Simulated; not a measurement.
**CdSe (Cadmoselite): G0W0 under other settings**

Aim: change settings of a G0W0 run on CdSe (Cadmoselite) and see what moves.

Main program and level: unnamed code; G0W0 on PBE, plane waves, PAW; PAW set soft_1.

The database entry behind the starting cell differs from later determinations by our own check (inner coordinate of an old entry), so it need not match the best structure at ambient conditions.

### Step 1. The structure

It takes space group P6_3mc (No. 186, hexagonal). Conventional cell: a = 4.300 Å, b = 4.300 Å, c = 7.020 Å, α = 90.00°, β = 90.00°, γ = 120.00°. Nearest to Cd lie 4 Se at 2.61 to 2.70 Å. Nearest to Se lie 4 Cd at 2.61 to 2.70 Å. Farther neighbours and most contacts between anions are not listed.

The cell and positions come from the Crystallography Open Database and are kept as given unless a step says otherwise.

### Step 2. The base run: 6×6×2 mesh, 255 empty bands, screening to 100 eV, PAW set soft_1 files

G0W0 replaces the xc potential by the self-energy, built once from these orbitals. Only a window of levels is corrected, while the sums run over the empty bands that the input names. This step takes PAW set soft_1 files.

File input.yaml:

```yaml
crystal:
  lattice:
    - [4.3, 0.0, 0.0]
    - [-2.15, 3.7239092363, 0.0]
    - [0.0, 0.0, 7.02]
  atoms:
    - { symbol: Cd, position: [0.3333333333, 0.6666666667, 0.0] }
    - { symbol: Cd, position: [0.6666666667, 0.3333333333, 0.5] }
    - { symbol: Se, position: [0.3333333333, 0.6666666667, 0.385] }
    - { symbol: Se, position: [0.6666666667, 0.3333333333, 0.885] }
kpoints:
  mp_grid: { grid: [6, 6, 2] }
hamiltonian:
  xc: pbe
  pseudopotentials: { kind: paw, paw: { folder: soft_1 } }
scf:
  occupations: { method: fixed }
gw:
  n_empty_bands: 255
  ecut_chi: 100
  qp_bands: [v2, c2]
  qp_kpoints: band_edges
  screening: { model: contour_deformation }
```

Run with:

```sh
> dft run input.yaml --threads 3 --pin off --max-ram 92160MiB --backend cuda --events-out ev --progress --plain --runs-dir out --devices 1 --max-vram 13GiB
```

Numbers of over 12 decimals in the logs are rounded to 6 here.

The program printed:

```text
GPUs: using 1 of 1 available (devices: 1).
Engine: dft, x86_64-unknown-linux-gnu
Pseudopotentials: kind: paw
Pseudopotential: Cd, paw, valence charge 20, recommended cutoff 420 eV (normal), soft_1/Cd.paw
Pseudopotential: Se, paw, valence charge 16, recommended cutoff 420 eV (normal), soft_1/Se.paw
Functional definition: PBE
  parameter kappa = 0.804
  parameter beta = 0.066725
  exchange = pbe_x(kappa = kappa, mu = beta*pi^2/3)
  correlation = pbe_c(beta = beta)
device memory: the entry about to start is reckoned to put 1.9 GiB on a device that reports 34.2 GiB free (of which the cap on the GPU budget leaves the run 13.0 GiB)
GPU FFT provider: cuFFT
GPU libraries: cuBLAS 13.8.2, cuFFT 12.4.0, cuSOLVER 12.3.4
Crystal: 4 atoms, lattice volume = 112.410 Å³
Basis set: ecut = 420 eV, 2189 PW (Γ)
Bands: 44, of which v1, the nominal top of the filled ones, is band 36 counted from 1 (35 counted from 0)
Symmetry: 12 space group operations
Space group: P63mc (ITA 186), of the structure as read, at distance tolerance 4.8e-5 Å
k-points: 14 of 72
Non-local potential: Cd, projectors of the file, l = 0: 3, l = 1: 2, l = 2: 2, l = 3: 1
Non-local potential: Se, projectors of the file, l = 0: 2, l = 1: 2, l = 2: 3, l = 3: 1
PAW form: soft (Blöchl's): semilocal exchange-correlation on the pseudo side does not see the compensation charge
PAW one-centre angular grid: Cd, 590 points (default); XC on 64 Gauss nodes
PAW one-centre angular grid: Se, 590 points (default); XC on 64 Gauss nodes
Initial density: superposition of atomic densities (chi_scale 0.1, normalization cell, long waves kept (reshape's long-wave potential 0.00 eV rms))
Initial wavefunctions: pseudopotential atomic-orbital guess
GPU buffer pool allocated for 43200 grid points (all kernels)
GPU transforms: local potential and band sums: pruned to the plane-wave sphere, on 30×30×48
Functional: x = pbe(κ = 0.804, μ = 0.219515), c = pbe(β = 0.066725)
SCF iter   1: F=—  HF=-27450.733292 eV  |F-HF|=—  |Δ(HF+E_count)|=         —  Δρ=5.07e-2  dr2=2.82e0  ethr=3.10e-3  ⟨swp⟩=4.6  Hψ=1873  notcnv=0  defer=82
preconditioner: auto → Resta (q_TF=auto, 2.533 Å⁻¹)  ε∞=3.7  [insulator: Δε(μ)=0.377 eV  Ē_g=12.890 eV  n_scr=34 (ndim 8)  ℏωp=21.0 eV  f_vac=0.159  ε∞_Penn≈3.7]
SCF iter   2: F=—  HF=-27449.769225 eV  |F-HF|=—  |Δ(HF+E_count)|=   9.64e-1  Δρ=1.87e-2  dr2=2.82e-1  ethr=3.10e-3  ⟨swp⟩=2.8  Hψ=1037  notcnv=0  defer=59
SCF iter   3: F=—  HF=-27449.677147 eV  |F-HF|=—  |Δ(HF+E_count)|=   9.21e-2  Δρ=8.09e-3  dr2=5.01e-2  ethr=3.92e-4  ⟨swp⟩=2.9  Hψ=1079  notcnv=0  defer=82
SCF iter   4: F=—  HF=-27449.668760 eV  |F-HF|=—  |Δ(HF+E_count)|=   8.39e-3  Δρ=1.17e-3  dr2=3.48e-3  ethr=6.96e-5  ⟨swp⟩=2.2  Hψ=1025  notcnv=0  defer=83
[...]
E_xc         = -484.359441
  E_vxc        = -574.261246  (∫ρ·V_xc dr)
  E_paw        = -12458.291206  (= ΣΔE_a)
  E_vpaw       = -1489.932696  (= ΣTr[D̂ρ^β])
  E_aug_tail   = -0.000065  (compensation charges beyond the density's cutoff)
  E_ewald      = -8323.002769
  E_smearing   = -0.000000  (= −TS)
  E_closure    = -0.000000  (closes the sum)
  Σ components = -27449.670023   (vs F -27449.670023, Δ=0.00e0)
--- Band table (eV; the first three rows and the last of 14) ---
  k-point 0: bands = [... 32 lower, 6.5797, 7.2863, 7.2954, 7.2954, 7.9975, 9.4174, 13.1854, 13.1854, ... 4 higher]
  k-point 1: bands = [... 32 lower, 6.9228, 6.9228, 6.9228, 6.9228, 9.6343, 9.6343, 13.1175, 13.1175, ... 4 higher]
  k-point 2: bands = [... 32 lower, 5.8759, 6.2467, 7.0797, 7.0990, 9.3129, 10.4036, 12.5794, 13.5049, ... 4 higher]
  k-point 13: bands = [... 32 lower, 4.8126, 4.8126, 6.2419, 6.2419, 11.0978, 11.0978, 13.2149, 13.2149, ... 4 higher]
--- G₀W₀: contour deformation, 8 samples at zero and on the imaginary axis and 1 off it, 72 q-points, 255 empty bands' worth ---
  eigenvalues of the whole cell's RPA ε∞ on this k-mesh (on a slab, of 1 + 4πα/V) = 15.6235, 15.6235, 15.8822; static W/v taken at q = 0 is 0.063423
  bands read: the sum over 291 bands ends inside a degenerate multiplet in 8 slots, whose members it reads at an even weight; the widest, k=0: bands 291 to 292 (counted from 1) at 1/2 each
  gw.qp_kpoints: band_edges: 10 of 14 stored k-points solved, in 1 pass; an edge of the gap read off the rows below is read off those points alone
    valence top: of the k-points left out ik 8 came nearest to being solved in a further pass, in band 36 (counted from 1, as in the quasiparticle table): it holds the edge there only if its correction is more favourable than any solved in that band by at least 0.557 eV; those differ by 0.108 eV
    conduction bottom: of the k-points left out ik 8 came nearest to being solved in a further pass, in band 37 (counted from 1, as in the quasiparticle table): it holds the edge there only if its correction is more favourable than any solved in that band by at least 2.361 eV; those differ by 0.123 eV
    ik  band        ε_KS         Σx   Σc(E_QP)       V_xc       Z   E_QP_lin       E_QP  E_QP is
     0    35      7.2954   -19.8990     1.9309   -17.4980  0.7254     6.8033     6.8255  root
     0    36      7.2954   -19.8990     1.9309   -17.4980  0.7254     6.8033     6.8255  root
     0    37      7.9975    -9.4054    -3.3305   -12.8827  0.7567     8.1456     8.1443  root
     0    38      9.4174    -8.5326    -3.7489   -12.4938  0.7535     9.6329     9.6297  root
     1    35      6.9228   -19.4341     2.0799   -16.8408  0.7226     6.3805     6.4094  root
     1    36      6.9228   -19.4341     2.0799   -16.8408  0.7226     6.3805     6.4094  root
     1    37      9.6343    -9.1744    -3.6767   -13.0695  0.7492     9.8560     9.8526  root
     1    38      9.6343    -9.1744    -3.6767   -13.0695  0.7492     9.8560     9.8526  root
[...]
13    35      6.2419   -18.2355     2.3235   -15.3420  0.7123     5.6305     5.6719  root
    13    36      6.2419   -18.2355     2.3235   -15.3420  0.7123     5.6305     5.6719  root
    13    37     11.0978    -8.1145    -4.1018   -12.4659  0.7419    11.3523    11.3474  root
    13    38     11.0978    -8.1145    -4.1018   -12.4659  0.7419    11.3523    11.3474  root
[key lines of the parts left out:]
SCF converged after 9 iterations
Free energy (F): -27449.670023 eV
Fermi energy:    7.295442 eV
```

Run time: 16 s. Hardware: 1 × NVIDIA H100 80GB HBM3 (shared by 6 runs) with 3 threads of AMD EPYC 7R13 (Zen 3), shared host; peak memory 1.4 GiB.

The column dr2 measures how far the density is from self-consistency, as an energy; F and HF (Harris–Foulkes) agree once it is small.

This step gave:

```yaml
bands_summed: 291
rpa_eps_infinity_on_this_mesh_eigenvalues: 15.62, 15.62, 15.88
plane_waves_in_the_screening_matrix: 251
q_points_in_the_mesh: 72
g0w0_gap_on_the_mesh: 1.319 eV
k_of_the_valence_top: 0, 0, 0
k_of_the_conduction_bottom: 0, 0, 0
starting_gap_on_the_mesh: 0.7020 eV
z_at_the_valence_top: 0.7254
z_at_the_conduction_bottom: 0.7567
least_direct_g0w0_gap_on_the_computed_points: 1.319 eV
```

The gap on the mesh goes from 0.70 eV to 1.32 eV, a correction of +0.62 eV. Between the two edge states, bare exchange in place of the xc potential would open the gap by 5.88 eV, and correlation takes back 5.26 eV.

### Step 3. Variant: potentials

Other atomic data (norm-conserving) test the pseudisation: the cutoff goes from 420 to 1170.09 eV, with the same valence electrons.

This step: G0W0 on PBE, plane waves, norm-conserving pseudopotentials.

input.yaml, as its differences from that of step 2:

```diff
@@ -14,3 +14,3 @@
   xc: pbe
-  pseudopotentials: { kind: paw, paw: { folder: soft_1 } }
+  pseudopotentials: { kind: nc }
 scf:
```

The program printed:

```text
GPUs: using 1 of 1 available (devices: 1).
[...]
GPU FFT provider: cuFFT
GPU libraries: cuBLAS 13.8.2, cuFFT 12.4.0, cuSOLVER 12.3.4
Crystal: 4 atoms, lattice volume = 112.410 Å³
Basis set: ecut = 1170.089609 eV, 10173 PW (Γ)
Bands: 44, of which v1, the nominal top of the filled ones, is band 36 counted from 1 (35 counted from 0)
[... 1 set-up line as in the run before ...]
[...]
k-points: 14 of 72
[...]
GPU buffer pool allocated for 184320 grid points (all kernels)
[...]
SCF iter   1: F=—  HF=-16136.450206 eV  |F-HF|=—  |Δ(HF+E_count)|=         —  Δρ=6.44e-2  dr2=4.23e0  ethr=3.10e-3  ⟨swp⟩=5.4  Hψ=2163  notcnv=0  defer=80
[...]
SCF iter   8: F=-16134.857846 eV  HF=-16134.857846 eV  |F-HF|=5.16e-8  |Δ(HF+E_count)|=   2.35e-6  Δρ=5.38e-6  dr2=2.50e-8  ethr=1.39e-10  ⟨swp⟩=14.1  Hψ=3405  notcnv=0
SCF 1 converged in 8 iterations: F = -16134.857846 eV  dr2 = 2.50e-8
[...]
0    35      7.7782   -19.8791     1.9385   -17.4804  0.7255     7.2971     7.3180  root
     0    36      7.7782   -19.8791     1.9385   -17.4804  0.7255     7.2971     7.3180  root
     0    37      8.4806    -9.3939    -3.3312   -12.8756  0.7568     8.6325     8.6311  root
     0    38      9.9023    -8.5162    -3.7543   -12.4854  0.7535    10.1204    10.1172  root
     1    35      7.4061   -19.4162     2.0862   -16.8253  0.7227     6.8739     6.9013  root
     1    36      7.4061   -19.4162     2.0862   -16.8253  0.7227     6.8739     6.9013  root
     1    37     10.1185    -9.1643    -3.6777   -13.0662  0.7493    10.3462    10.3426  root
     1    38     10.1185    -9.1643    -3.6777   -13.0662  0.7493    10.3462    10.3426  root
[...]
13    35      6.7264   -18.2217     2.3288   -15.3309  0.7125     6.1249     6.1644  root
    13    36      6.7264   -18.2217     2.3288   -15.3309  0.7125     6.1249     6.1644  root
    13    37     11.5834    -8.0984    -4.1078   -12.4611  0.7419    11.8434    11.8382  root
    13    38     11.5834    -8.0984    -4.1078   -12.4611  0.7419    11.8434    11.8382  root
[key lines of the parts left out:]
SCF converged after 8 iterations
Free energy (F): -16134.857846 eV
Fermi energy:    7.778247 eV
```

The job ended after 74 s (1 × NVIDIA H100 80GB HBM3 (shared by 6 runs) with 3 threads; peak memory 2 GiB).

The G0W0 gap on the mesh is 1.313 eV.

Against the base:

| setting | base | variant |
| --- | --- | --- |
| files | PAW set soft_1 | norm-conserving |

| quantity | variant | base |
| --- | --- | --- |
| starting gap on the mesh | 0.702 | 0.702 |
| G0W0 gap on the mesh | 1.313 | 1.319 |
| least direct G0W0 gap on the computed points | 1.313 | 1.319 |
| Z at the valence top | 0.726 | 0.725 |
| Z at the conduction bottom | 0.757 | 0.757 |

### Step 4. Variant: potentials

This step: G0W0 on PBE, plane waves, PAW.

input.yaml, as its differences from that of step 3:

```diff
@@ -14,3 +14,3 @@
   xc: pbe
-  pseudopotentials: { kind: nc }
+  pseudopotentials: { kind: paw, source: dft }
 scf:
```

The program printed:

```text
GPUs: using 1 of 1 available (devices: 1).
[...]
GPU FFT provider: cuFFT
GPU libraries: cuBLAS 13.8.2, cuFFT 12.4.0, cuSOLVER 12.3.4
Crystal: 4 atoms, lattice volume = 112.410 Å³
Basis set: ecut = 580 eV, 3573 PW (Γ)
Bands: 44, of which v1, the nominal top of the filled ones, is band 36 counted from 1 (35 counted from 0)
[... 1 set-up line as in the run before ...]
[...]
k-points: 14 of 72
[...]
GPU buffer pool allocated for 77760 grid points (all kernels)
[...]
SCF iter   1: F=—  HF=-27453.831285 eV  |F-HF|=—  |Δ(HF+E_count)|=         —  Δρ=5.78e-2  dr2=3.70e0  ethr=3.10e-3  ⟨swp⟩=4.0  Hψ=1833  notcnv=0  defer=77
[...]
SCF iter   8: F=-27452.501484 eV  HF=-27452.501484 eV  |F-HF|=3.53e-7  |Δ(HF+E_count)|=   7.29e-6  Δρ=7.25e-6  dr2=8.25e-8  ethr=1.39e-10  ⟨swp⟩=7.5  Hψ=2840  notcnv=0
SCF 1 converged in 8 iterations: F = -27452.501484 eV  dr2 = 8.25e-8
[...]
0    35      7.7780   -19.8827     1.9210   -17.4815  0.7254     7.2743     7.2977  root
     0    36      7.7780   -19.8827     1.9210   -17.4815  0.7254     7.2743     7.2977  root
     0    37      8.4804    -9.3923    -3.3383   -12.8673  0.7568     8.6182     8.6170  root
     0    38      9.9004    -8.5255    -3.7588   -12.4865  0.7535    10.1054    10.1026  root
     1    35      7.4055   -19.4202     2.0709   -16.8269  0.7226     6.8528     6.8832  root
     1    36      7.4055   -19.4202     2.0709   -16.8269  0.7226     6.8528     6.8832  root
     1    37     10.1175    -9.1675    -3.6850   -13.0615  0.7493    10.3295    10.3265  root
     1    38     10.1175    -9.1675    -3.6850   -13.0615  0.7493    10.3295    10.3265  root
[...]
13    35      6.7250   -18.2267     2.3175   -15.3334  0.7124     6.1065     6.1493  root
    13    36      6.7250   -18.2267     2.3175   -15.3334  0.7124     6.1065     6.1493  root
    13    37     11.5812    -8.1116    -4.1117   -12.4639  0.7420    11.8262    11.8217  root
    13    38     11.5812    -8.1116    -4.1117   -12.4639  0.7420    11.8262    11.8217  root
[key lines of the parts left out:]
SCF converged after 8 iterations
Free energy (F): -27452.501484 eV
Fermi energy:    7.778011 eV
```

The job ended after 63 s (1 × NVIDIA H100 80GB HBM3 (shared by 6 runs) with 3 threads; peak memory 1.5 GiB).

The G0W0 gap on the mesh is 1.319 eV.

Against the base:

| setting | base | variant |
| --- | --- | --- |
| files | PAW set soft_1 | hard PAW |

| quantity | variant | base |
| --- | --- | --- |
| starting gap on the mesh | 0.702 | 0.702 |
| G0W0 gap on the mesh | 1.319 | 1.319 |
| least direct G0W0 gap on the computed points | 1.319 | 1.319 |
| Z at the valence top | 0.725 | 0.725 |
| Z at the conduction bottom | 0.757 | 0.757 |

### Step 5. Variant: frequency model

A plasmon pole stands in for the full frequency dependence of the screening; this run shows what that costs in accuracy.

This step: G0W0 on PBE, plane waves, PAW; PAW set soft_1.

input.yaml, as its differences from that of step 4:

```diff
@@ -14,3 +14,3 @@
   xc: pbe
-  pseudopotentials: { kind: paw, source: dft }
+  pseudopotentials: { kind: paw, paw: { folder: soft_1 } }
 scf:
@@ -22,2 +22,2 @@
   qp_kpoints: band_edges
-  screening: { model: contour_deformation }
+  screening: { model: godby_needs }
```

The program printed:

```text
GPUs: using 1 of 1 available (devices: 1).
[...]
GPU FFT provider: cuFFT
GPU libraries: cuBLAS 13.8.2, cuFFT 12.4.0, cuSOLVER 12.3.4
Crystal: 4 atoms, lattice volume = 112.410 Å³
Basis set: ecut = 420 eV, 2189 PW (Γ)
Bands: 44, of which v1, the nominal top of the filled ones, is band 36 counted from 1 (35 counted from 0)
[... 1 set-up line as in the run before ...]
[...]
k-points: 14 of 72
[...]
GPU buffer pool allocated for 43200 grid points (all kernels)
[...]
SCF iter   1: F=—  HF=-27450.733292 eV  |F-HF|=—  |Δ(HF+E_count)|=         —  Δρ=5.07e-2  dr2=2.82e0  ethr=3.10e-3  ⟨swp⟩=4.6  Hψ=1873  notcnv=0  defer=82
[...]
SCF iter   9: F=-27449.670023 eV  HF=-27449.670023 eV  |F-HF|=2.24e-8  |Δ(HF+E_count)|=   5.93e-7  Δρ=2.16e-6  dr2=7.89e-9  ethr=1.39e-10  ⟨swp⟩=9.3  Hψ=2721  notcnv=0
SCF 1 converged in 9 iterations: F = -27449.670023 eV  dr2 = 7.89e-9
[...]
0    35      7.2954   -19.8990     1.8895   -17.4980  0.7928     6.7825     6.7840  root
     0    36      7.2954   -19.8990     1.8895   -17.4980  0.7928     6.7825     6.7840  root
     0    37      7.9975    -9.4054    -3.3120   -12.8827  0.8179     8.1629     8.1627  root
     0    38      9.4174    -8.5326    -3.7381   -12.4938  0.8166     9.6408     9.6405  root
     1    35      6.9228   -19.4341     2.0175   -16.8408  0.7922     6.3450     6.3470  root
     1    36      6.9228   -19.4341     2.0175   -16.8408  0.7922     6.3450     6.3470  root
     1    37      9.6343    -9.1744    -3.6539   -13.0695  0.8133     9.8757     9.8753  root
     1    38      9.6343    -9.1744    -3.6539   -13.0695  0.8133     9.8757     9.8753  root
[...]
13    35      6.2419   -18.2355     2.2103   -15.3420  0.7886     5.5556     5.5587  root
    13    36      6.2419   -18.2355     2.2103   -15.3420  0.7886     5.5556     5.5587  root
    13    37     11.0978    -8.1145    -4.0778   -12.4659  0.8125    11.3719    11.3715  root
    13    38     11.0978    -8.1145    -4.0778   -12.4659  0.8125    11.3719    11.3715  root
[key lines of the parts left out:]
SCF converged after 9 iterations
Free energy (F): -27449.670023 eV
Fermi energy:    7.295442 eV
```

Wall time 39 s (1 × NVIDIA H100 80GB HBM3 (shared by 6 runs) with 3 threads); peak memory 1.7 GiB.

The G0W0 gap on the mesh is 1.379 eV.

Against the base:

| setting | base | variant |
| --- | --- | --- |
| frequency model | contour deformation | plasmon pole |

| quantity | variant | base |
| --- | --- | --- |
| starting gap on the mesh | 0.702 | 0.702 |
| G0W0 gap on the mesh | 1.379 | 1.319 |
| least direct G0W0 gap on the computed points | 1.379 | 1.319 |
| Z at the valence top | 0.793 | 0.725 |
| Z at the conduction bottom | 0.818 | 0.757 |

### Step 6. Results

- base: 1.32 eV, 16 s
- potentials: 1.31 eV, 74 s
- potentials: 1.32 eV, 63 s
- frequency model: 1.38 eV, 39 s

**Reading.** Potentials: the gap moves by −0.01 eV and the time by a factor of 4.7 (the plane-wave cutoff goes from 420 to 1170.09 eV). Potentials: the gap moves by +0.0005 eV and the time by a factor of 4.0 (the plane-wave cutoff goes from 420 to 580 eV). Frequency model: the gap moves by +0.06 eV and the time by a factor of 2.5. All runs here use a coarse mesh and modest cutoffs; they test settings and are not final values. The 6×6×2 mesh is coarse for this cell (its supercell is 14 Å along the shortest edge). The RPA ε∞ on it, from the PBE start, is 15.62 and 15.88; such meshes misread the long-range screening, most where the gap is narrow. The many-body steps are scalar-relativistic: spin-orbit coupling is not in them.

[Paths, hosts, dates, memory and timing lines, banners, echoed tables and standing remarks are left out of the program output.]

[Logs are printed without paths, hosts, clocks, repeated set-up lines and the standing remarks that a program may print on its own settings, such as how far it seeks lower states.]

[Runs of the session that timed out or met a known fault of the program may be left out.]

[Cells called generated may have been cut or substituted from an entry of the Crystallography Open Database or the Materials Project.]

[Hosts, paths, dates, database ids (printed as entryN), source tags and the programs' standing remarks are cut or masked in the printed files.]
